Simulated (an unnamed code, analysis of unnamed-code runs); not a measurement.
Records of electronic-structure calculations.

Migration in Li6MgBr8 (Fm-3m): V_Li hop (3.8 Å), charge −1. The cell holds 59 atoms: 23 Li, 4 Mg and 32 Br. Its edges and angles: a = 10.847 Å, b = 10.847 Å, c = 10.847 Å, α = 90.0°, β = 90.0°, γ = 90.0°. It derives from Li6MgBr8 (space group Fm-3m). Nearest the centre at fractional (0.375, 0.375, 0.750): Li6 at 1.83 Å, Br51 at 1.98 Å, Br32 at 1.99 Å, Li20 at 3.24 Å, Li16 at 3.24 Å, Mg27 at 3.29 Å, Br41 at 3.31 Å, Br45 at 3.36 Å. The cell carries charge −1. The calculation used plane-wave PAW DFT, PBEsol; relaxation of all atoms of a defect supercell at fixed charge in a uniform background (and 2 further levels or steps) in the unnamed code, with cutoff 420 eV, 1×1×1 k-mesh, hop length ideal 3.83505 Å in one of its runs. The barrier forward is 0.24 eV (in doubt, see below). The barrier backward is 0.24 eV, the end less start is 0.00 eV and the hop length is 3.64 Å. The band iterations, as the log counts them are 7. It took 5 runs, 11 min in all on 4 threads of Arm Neoverse V2, shared host (the runs of this entry). The top of the band lies 0.24 eV above the start and 0.24 eV above the end, which are alike in energy and neighbours. The path has 2 maxima, and only the highest was climbed; it lies 0.05 eV above the dip at image 3. The cell carries charge −1 in a uniform background. One k-point samples the zone, so gaps and level spacings can miss the band edges. With an assumed prefactor of 1e13 per second it gives one hop a second along this one path at about 90 K; whether such hops link up through the crystal wasn't checked.

[Hosts, paths, dates, database ids (printed as entryN), source tags and the programs' standing remarks are cut or masked in the printed files.]
